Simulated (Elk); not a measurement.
# Magnetic state of MnSb from several starts, part 2 of 3

A self-consistent run ends on one state, which hangs on the start. Several orders of MnSb are started in Elk and their energies compared.

Elk 11.2.3 (patched build); PBE; all-electron APW+lo, Dirac cores, scalar-relativistic bands.

So far. Step 2 (Start 1: ferro ++): After 20 cycles the largest moment stands at 3.42 μB.

The database entry behind the starting cell differs from later determinations by our own check (a about 0.5 % long), so it need not match the best structure at ambient conditions.

### 3. Start 2: antiferro +-

Another pattern of signs weighs the neighbour shells otherwise.

Input file elk.in:

```
tasks
  0

xctype
  20

reducebf
  0.5

epsengy
  1e-05

maxscl
  100

rgkmax
  7.0

nempty
  12

swidth
  0.003

lmaxi
  3

spinpol
  .true.

sppath
  './'

avec
  7.84236341720 0.00000000000 0.00000000000
  -3.92118170860 6.79168594499 0.00000000000
  0.00000000000 0.00000000000 10.92261700034

atoms
  2
  'Mn.in'
  2
  0.0000000000 0.0000000000 0.0000000000   0.000000 0.000000 -0.262500
  0.0000000000 0.0000000000 0.5000000000   0.000000 0.000000 0.262500
  'Sb.in'
  2
  0.3333333333 0.6666666667 0.2500000000   0.000000 0.000000 0.000000
  0.6666666667 0.3333333333 0.7500000000   0.000000 0.000000 0.000000

ngridk
  8 8 4
```

Run with:

```console
OMP_NUM_THREADS=2 elk
```

Numbers of over 12 decimals in the logs are rounded to 6 here.

Log:

```text
Warning(gndstate): core states of species 2 leak from the muffin-tin :   0.7874220464E-03

--- INFO.OUT ---
┌─────────────────────────┐
│ Elk code version 11.2.3 │
└─────────────────────────┘

All units are atomic (Hartree, Bohr, etc.)

┌─────────────────────────────────────────────────┐
│ Ground-state run starting from atomic densities │
└─────────────────────────────────────────────────┘

Lattice vectors :
   7.842363417       0.000000000       0.000000000
  -3.921181709       6.791685945       0.000000000
   0.000000000       0.000000000       10.92261700

Species : 1 (Mn)
 parameters loaded from : Mn.in
 name : manganese
 nuclear charge    :   -25.00000000
 electronic charge :    25.00000000
 atomic mass :    100145.9370
 muffin-tin radius :    2.400000000
 number of radial points in muffin-tin :    993
 inner part over the whole radius :   0.9953723401E-02
 number on inner part of muffin-tin    :    700
 approximate nuclear radius :   0.7074591925E-04
 number of mesh points to nuclear radius :    330
 atomic positions (lattice), magnetic fields (Cartesian) :
  1 :   0.00000000  0.00000000  0.00000000    0.00000000  0.00000000 -0.26250000
  2 :   0.00000000  0.00000000  0.50000000    0.00000000  0.00000000  0.26250000

Species : 2 (Sb)
 parameters loaded from : Sb.in
 name : antimony
 nuclear charge    :   -51.00000000
 electronic charge :    51.00000000
 atomic mass :    221954.9021
 muffin-tin radius :    2.600000000
 number of radial points in muffin-tin :   1193
 inner part over the whole radius :   0.9886087340E-02
 number on inner part of muffin-tin    :    850
 approximate nuclear radius :   0.8886795689E-04
 number of mesh points to nuclear radius :    429
 atomic positions (lattice), magnetic fields (Cartesian) :
  1 :   0.33333333 -0.33333333  0.25000000    0.00000000  0.00000000  0.00000000
  2 :  -0.33333333  0.33333333 -0.25000000    0.00000000  0.00000000  0.00000000

Total number of atoms per unit cell :    4
Total muffin-tin volume :    263.0560249
 ratio of muffin-tin to unit cell volume :   0.4521650477

Spin treatment :
 spin-polarised
 global magnetic field (Cartesian) :    0.000000000       0.000000000       0.000000000
 collinear magnetisation in z-direction

Number of Bravais lattice symmetries :   24
Number of crystal symmetries         :   24
Crystal has inversion symmetry
Real symmetric eigensolver will be used

k-point grid :      8     8     4
k-point offset :    0.000000000       0.000000000       0.000000000
k-point set is reduced with full crystal symmetry group
Total number of k-points :       30

Muffin-tin radius times maximum |G+k| :    7.000000000
 using average radius
Maximum |G+k| for APW functions       :    2.800000000
Maximum (1/2)|G+k|²                   :    3.920000000
Maximum |G| for potential and density :    12.00000000
Constant for pseudocharge density :    8
 order of it for each species :   15  15
 order of it for pair densities of each species (exact exchange by exxq0 0: 15) :    9  11
Radial integration step length :    1

G-vector grid sizes :     30    30    42
Number of G-vectors :    16943

Maximum angular momentum used for
 APW functions            :    8
 outer part of muffin-tin :    6
 inner part of muffin-tin :    3

Number of empty states         :     48
Total number of valence states :    158
Total number of core states    :     92

Third-order local-orbitals added for an l without core states : T
Total number of local-orbitals :     76

Exchange-correlation functional :     20     0     0
 Perdew-Burke-Ernzerhof, Phys. Rev. Lett. 77, 3865 (1996)
 gradient requirement :    1
 generalised gradient approximation (GGA)

Smearing type :    3
 Fermi-Dirac
Smearing width :   0.3000000000E-02
Effective electronic temperature (K) :    947.3250744

Mixing type :    3
 Broyden mixing, J. Phys. A: Math. Gen. 17, L317 (1984)

Kohn-Sham potential initialised from atomic data

┌──────────────────────────────┐
│ Self-consistent loop started │
└──────────────────────────────┘

┌─────────────────┐
│ Loop number : 1 │
└─────────────────┘

Energies :
 Fermi                       :     0.111198
 sum of occupied eigenvalues :     -9214.4641128007
 electron kinetic            :      16032.205977876
 core electron kinetic       :      15497.263955361
 Coulomb                     :     -30870.664724962
 Coulomb potential           :     -24645.175575083
 nuclear-nuclear             :     -1665.7412944903
 electron-nuclear            :     -33804.280681398
 Hartree                     :      4599.3572509265
 Madelung                    :     -18548.076937420
 xc potential                :     -601.24123015153
 xc effective B-field        :    -0.270164
 external B-field            :      0.000000
 exchange                    :     -438.93238647563
 correlation                 :     -7.797092
 electron entropic           :    -0.46274217229448E-02
 total energy                :     -15285.192853430
 (external B-field energy excluded from total)

Density of states at Fermi energy :    159.1427403
 (states/Hartree/unit cell)

Estimated indirect band gap :   0.7257243481E-03
 from k-point 30 to k-point 21
Estimated direct band gap   :   0.2739275262E-02
 at k-point 30

Charges :
 core                        :    92.00000000
 valence                     :    60.00000000
 interstitial                :    6.123206233
 muffin-tins (core leakage)
  species : 1 (Mn)
   atom 1                    :    24.28683585     ( -0.2246776258E-06)
   atom 2                    :    24.28683585     ( -0.2246776258E-06)
  species : 2 (Sb)
   atom 1                    :    48.65156103     (  0.8170622661E-03)
   atom 2                    :    48.65156103     (  0.8170622661E-03)
 total in muffin-tins        :    145.8767938
 total calculated charge     :    151.9971963
 total charge                :    152.0000000
 error                       :   0.2803672598E-02

Moments :
 interstitial                :   0.1070731339E-16
 muffin-tins
  species : 1 (Mn)
   atom 1                    :    2.703889411
   atom 2                    :   -2.703889411
  species : 2 (Sb)
   atom 1                    :  -0.4126938616E-19
   atom 2                    :  -0.4126938616E-19
 total in muffin-tins        :  -0.8253877233E-19
 total moment                :   0.1062477462E-16

[... earlier loops left out ...]

┌──────────────────┐
│ Loop number : 21 │
└──────────────────┘

Energies :
 Fermi                       :     0.255707
 sum of occupied eigenvalues :     -9198.4079996003
 electron kinetic            :      16029.195074234
 core electron kinetic       :      15496.673864831
 Coulomb                     :     -30867.559385838
 Coulomb potential           :     -24646.029210461
 nuclear-nuclear             :     -1665.7412944903
 electron-nuclear            :     -33796.661753451
 Hartree                     :      4594.8436621035
 Madelung                    :     -18544.544780607
 xc potential                :     -581.15028070471
 xc effective B-field        :    -0.423583
 external B-field            :      0.000000
 exchange                    :     -438.41601410286
 correlation                 :     -7.782872
 electron entropic           :    -0.28000712718707E-02
 total energy                :     -15284.565997605
 (external B-field energy excluded from total)

Density of states at Fermi energy :    95.06788426
 (states/Hartree/unit cell)

Estimated indirect band gap :   0.2114341654E-02
 from k-point 30 to k-point 19
Estimated direct band gap   :   0.5211925492E-02
 at k-point 29

Charges :
 core                        :    92.00000000
 valence                     :    60.00000000
 interstitial                :    6.455164581
 muffin-tins (core leakage)
  species : 1 (Mn)
   atom 1                    :    23.70497139     ( -0.2246776134E-06)
   atom 2                    :    23.70497139     ( -0.2246776134E-06)
  species : 2 (Sb)
   atom 1                    :    49.06744632     (  0.7874220464E-03)
   atom 2                    :    49.06744632     (  0.7874220464E-03)
 total in muffin-tins        :    145.5448354
 total calculated charge     :    151.9972459
 total charge                :    152.0000000
 error                       :   0.2754141662E-02

Moments :
 interstitial                :  -0.5347322172E-15
 muffin-tins
  species : 1 (Mn)
   atom 1                    :    3.358013683
   atom 2                    :   -3.358013683
  species : 2 (Sb)
   atom 1                    :   0.4110059196E-18
   atom 2                    :   0.4110059196E-18
 total in muffin-tins        :   0.8220118393E-18
 total moment                :  -0.5339102053E-15

┌──────────────────────────────┐
│ Self-consistent loop stopped │
└──────────────────────────────┘

Warning : core states of species 2 leak from the muffin-tin :   0.7874220464E-03

Wrote STATE.OUT
```

It took 4.8 min on 2 threads of Arm Neoverse V2, shared host; peak memory 0.29 GiB; 9.6 min of CPU time.

Spin moment in the muffin-tin sphere by atom:

```
atom  spin moment in the muffin-tin sphere (μB)
 Mn1                                       3.36
 Mn2                                      -3.36
 Sb3                                       0.00
 Sb4                                       0.00
```

Read from the output:

* density of states at the Fermi level: 3.494 states/eV/cell
* moment between the spheres: 0 μB
* magnetization: 0 μB
* final state: antiferromagnetic

It lies 101 meV a seeded atom over the first start, and its largest moment is 3.36 μB against 3.42 μB.

### 4. Run 3 (antiferro q=(0,1/2,0) +--+)

An opposed order shows whether the pairs that it reverses prefer unlike signs.

This order needs a doubled cell of 8 atoms. Its mesh is chosen so that both cells sample the same points.

Input file elk.in:

```
tasks
  0

xctype
  20

reducebf
  0.5

epsengy
  1e-05

maxscl
  100

rgkmax
  7.0

nempty
  12

swidth
  0.003

lmaxi
  3

spinpol
  .true.

sppath
  './'

avec
  7.84236341720 0.00000000000 0.00000000000
  -7.84236341720 13.58337188998 0.00000000000
  0.00000000000 0.00000000000 10.92261700034

atoms
  2
  'Mn.in'
  4
  0.0000000000 0.0000000000 0.0000000000   0.000000 0.000000 -0.262500
  0.0000000000 0.5000000000 0.0000000000   0.000000 0.000000 0.262500
  0.0000000000 0.0000000000 0.5000000000   0.000000 0.000000 0.262500
  0.0000000000 0.5000000000 0.5000000000   0.000000 0.000000 -0.262500
  'Sb.in'
  4
  0.3333333333 0.3333333334 0.2500000000   0.000000 0.000000 0.000000
  0.3333333333 0.8333333333 0.2500000000   0.000000 0.000000 0.000000
  0.6666666667 0.1666666666 0.7500000000   0.000000 0.000000 0.000000
  0.6666666667 0.6666666666 0.7500000000   0.000000 0.000000 0.000000

ngridk
  8 4 4
```

Run with:

```console
OMP_NUM_THREADS=2 elk
```

Log:

```text
┌─────────────────────────┐
│ Elk code version 11.2.3 │
└─────────────────────────┘

All units are atomic (Hartree, Bohr, etc.)

┌─────────────────────────────────────────────────┐
│ Ground-state run starting from atomic densities │
└─────────────────────────────────────────────────┘

Lattice vectors :
   7.842363417       0.000000000       0.000000000
  -7.842363417       13.58337189       0.000000000
   0.000000000       0.000000000       10.92261700

Species : 1 (Mn)
 muffin-tin radius :    2.400000000
[...]
Exchange-correlation functional :     20     0     0
 Perdew-Burke-Ernzerhof, Phys. Rev. Lett. 77, 3865 (1996)
 gradient requirement :    1
 generalised gradient approximation (GGA)

Smearing type :    3
 Fermi-Dirac
Smearing width :   0.3000000000E-02
Effective electronic temperature (K) :    947.3250744

Mixing type :    3
 Broyden mixing, J. Phys. A: Math. Gen. 17, L317 (1984)

Kohn-Sham potential initialised from atomic data

┌──────────────────────────────┐
│ Self-consistent loop started │
└──────────────────────────────┘

[... earlier loops left out ...]

┌──────────────────┐
│ Loop number : 12 │
└──────────────────┘

[key lines of the parts left out:]
total energy                :     -30569.186117320
```

Elapsed: 18 min, on 2 threads; peak memory 0.55 GiB.

The run was cut off at its time limit.

It was cut off while still iterating. More time helps where the residual falls; where it has stalled, the mixing must change.

After 11 loops the RMS change of the potential stands at 5e-04 Ha, falling at every loop but slowly.

### 5. Start 4: antiferro q=(0,1/2,1/2) +-+-

Another pattern of signs weighs the neighbour shells otherwise.

This order needs a doubled cell of 8 atoms. Its mesh is not equivalent to the first one.

Input file elk.in:

```
tasks
  0

xctype
  20

reducebf
  0.5

epsengy
  1e-05

maxscl
  100

rgkmax
  7.0

nempty
  12

swidth
  0.003

lmaxi
  3

spinpol
  .true.

sppath
  './'

avec
  7.84236341720 0.00000000000 0.00000000000
  -7.84236341720 13.58337188998 0.00000000000
  -3.92118170860 6.79168594499 10.92261700034

atoms
  2
  'Mn.in'
  4
  0.0000000000 0.0000000000 0.0000000000   0.000000 0.000000 -0.262500
  0.0000000000 0.5000000000 0.0000000000   0.000000 0.000000 0.262500
  0.0000000000 0.7500000000 0.5000000000   0.000000 0.000000 -0.262500
  0.0000000000 0.2500000000 0.5000000000   0.000000 0.000000 0.262500
  'Sb.in'
  4
  0.3333333333 0.2083333333 0.2500000000   0.000000 0.000000 0.000000
  0.3333333333 0.7083333333 0.2500000000   0.000000 0.000000 0.000000
  0.6666666667 0.7916666666 0.7500000000   0.000000 0.000000 0.000000
  0.6666666667 0.2916666666 0.7500000000   0.000000 0.000000 0.000000

ngridk
  8 4 4
```

Run with:

```console
OMP_NUM_THREADS=2 elk
```

Log:

```text
┌─────────────────────────┐
│ Elk code version 11.2.3 │
└─────────────────────────┘

All units are atomic (Hartree, Bohr, etc.)

┌─────────────────────────────────────────────────┐
│ Ground-state run starting from atomic densities │
└─────────────────────────────────────────────────┘

Lattice vectors :
   7.842363417       0.000000000       0.000000000
  -7.842363417       13.58337189       0.000000000
  -3.921181709       6.791685945       10.92261700

Species : 1 (Mn)
 muffin-tin radius :    2.400000000
[...]
Exchange-correlation functional :     20     0     0
 Perdew-Burke-Ernzerhof, Phys. Rev. Lett. 77, 3865 (1996)
 gradient requirement :    1
 generalised gradient approximation (GGA)

Smearing type :    3
 Fermi-Dirac
Smearing width :   0.3000000000E-02
Effective electronic temperature (K) :    947.3250744

Mixing type :    3
 Broyden mixing, J. Phys. A: Math. Gen. 17, L317 (1984)

Kohn-Sham potential initialised from atomic data

┌──────────────────────────────┐
│ Self-consistent loop started │
└──────────────────────────────┘

[... earlier loops left out ...]

┌─────────────────┐
│ Loop number : 8 │
└─────────────────┘

[key lines of the parts left out:]
total energy                :     -30569.227963168
```

Elapsed: 22 min, on 2 threads; peak memory 0.63 GiB.

The run was cut off at its time limit.

It was cut off while still iterating. More time helps where the residual falls; where it has stalled, the mixing must change.

### 6. Run 5 (no spin polarisation)

This run holds no moments, which gives a state to set the others against.

Input file elk.in:

```
tasks
  0

xctype
  20

epsengy
  1e-05

maxscl
  100

rgkmax
  7.0

nempty
  12

swidth
  0.003

lmaxi
  3

sppath
  './'

avec
  7.84236341720 0.00000000000 0.00000000000
  -3.92118170860 6.79168594499 0.00000000000
  0.00000000000 0.00000000000 10.92261700034

atoms
  2
  'Mn.in'
  2
  0.0000000000 0.0000000000 0.0000000000   0.000000 0.000000 0.000000
  0.0000000000 0.0000000000 0.5000000000   0.000000 0.000000 0.000000
  'Sb.in'
  2
  0.3333333333 0.6666666667 0.2500000000   0.000000 0.000000 0.000000
  0.6666666667 0.3333333333 0.7500000000   0.000000 0.000000 0.000000

ngridk
  8 8 4
```

Run with:

```console
OMP_NUM_THREADS=2 elk
```

Log:

```text
Warning(gndstate): core states of species 2 leak from the muffin-tin :   0.7796437789E-03

--- INFO.OUT ---
┌─────────────────────────┐
│ Elk code version 11.2.3 │
└─────────────────────────┘

All units are atomic (Hartree, Bohr, etc.)

┌─────────────────────────────────────────────────┐
│ Ground-state run starting from atomic densities │
└─────────────────────────────────────────────────┘

Lattice vectors :
   7.842363417       0.000000000       0.000000000
  -3.921181709       6.791685945       0.000000000
[...]
atom 2                    :    23.75987177     ( -0.2246775104E-06)
  species : 2 (Sb)
   atom 1                    :    48.98917199     (  0.7796437789E-03)
   atom 2                    :    48.98917199     (  0.7796437789E-03)
 total in muffin-tins        :    145.4980875
 total calculated charge     :    151.9976326
 total charge                :    152.0000000
 error                       :   0.2367356626E-02

┌──────────────────────────────┐
│ Self-consistent loop stopped │
└──────────────────────────────┘

Warning : core states of species 2 leak from the muffin-tin :   0.7796437789E-03

Wrote STATE.OUT

[key lines of the parts left out:]
total energy                :     -15284.503002455
```

Wall time 30 s (2 threads); peak memory 0.14 GiB; 58 s of CPU time.

This step gave:

```yaml
density_of_states_at_the_fermi_level: 10.68 states/eV/cell
final_state: non-magnetic (no spin polarisation)
```

It lies 959 meV a seeded atom over the first start.

[end of part 2 of 3]

[Logs and program files are shortened in this print: banners, set-up blocks, solver, clock and traceback lines can be left out without a mark of their own.]

[Logs are printed without paths, hosts, clocks, repeated set-up lines and the standing remarks that a program may print on its own settings, such as how far it seeks lower states.]

[Hosts, paths, dates, database ids (printed as entryN), source tags and the programs' standing remarks are cut or masked in the printed files.]

[Where a cell is said to come from a database of computed structures, the database is the Materials Project.]
